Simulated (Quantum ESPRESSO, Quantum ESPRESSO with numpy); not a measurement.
```
! title: Band extrema and thermoelectric coefficients of CaMoO4 (powellite)
! method: DFT PBEsol, scalar-relativistic, plane waves, PseudoDojo norm-conserving pseudopotentials
! program: Quantum ESPRESSO 7.5 and Quantum ESPRESSO with numpy post-processing
! settings of one run: cutoff 84 Ry, 6×6×6 k-mesh, fixed occupations, 66 bands
! cost: 4 runs, 37 min in all on 4 MPI ranks of Intel Xeon 6975P-C (Granite Rapids), shared host (the runs of this entry)
! notes: Semilocal functionals usually give gaps that are too small, and light masses that are too light along with them. Spin–orbit coupling is left out, which can shift and split bands of the heavier elements.
! gap: 3.443 eV, direct
! valence-band maximum: Γ
! conduction-band minimum: Γ
! electron masses (mₑ): 2, 2, 5.3
! hole masses along [100], from the top branch down (mₑ): 1.76, 1.47
! hole masses along [001], from the top branch down (mₑ): 6.55, 6.55
! Seebeck coefficient at 300 K, n-type 1e19 cm⁻³ (x, y, z): -424, -424, -438 µV/K
! Seebeck coefficient at 300 K, p-type 1e19 cm⁻³ (x, y, z): 529, 529, 491 µV/K
CELL_PARAMETERS angstrom
-2.61180 2.61180 5.71425
2.61180 -2.61180 5.71425
2.61180 2.61180 -5.71425
ATOMIC_POSITIONS crystal
Ca 0.75000 0.25000 0.50000
Ca 0.00000 0.00000 0.00000
Mo 0.25000 0.75000 0.50000
Mo 0.50000 0.50000 0.00000
O 0.57776 0.98246 0.89142
O 0.73246 0.34104 0.90470
O 0.09104 0.68634 0.10858
O 0.43634 0.82776 0.09530
O 0.17224 0.26754 0.60858
O 0.01754 0.90896 0.59530
O 0.65896 0.56366 0.39142
O 0.31366 0.42224 0.40470
```

[Launcher and loader lines and one remark on files are left out of these logs.]

[Logs are printed without paths, hosts, clocks, repeated set-up lines and the standing remarks that a program may print on its own settings, such as how far it seeks lower states.]

[Hosts, paths, dates, database ids (printed as entryN), source tags and the programs' standing remarks are cut or masked in the printed files.]
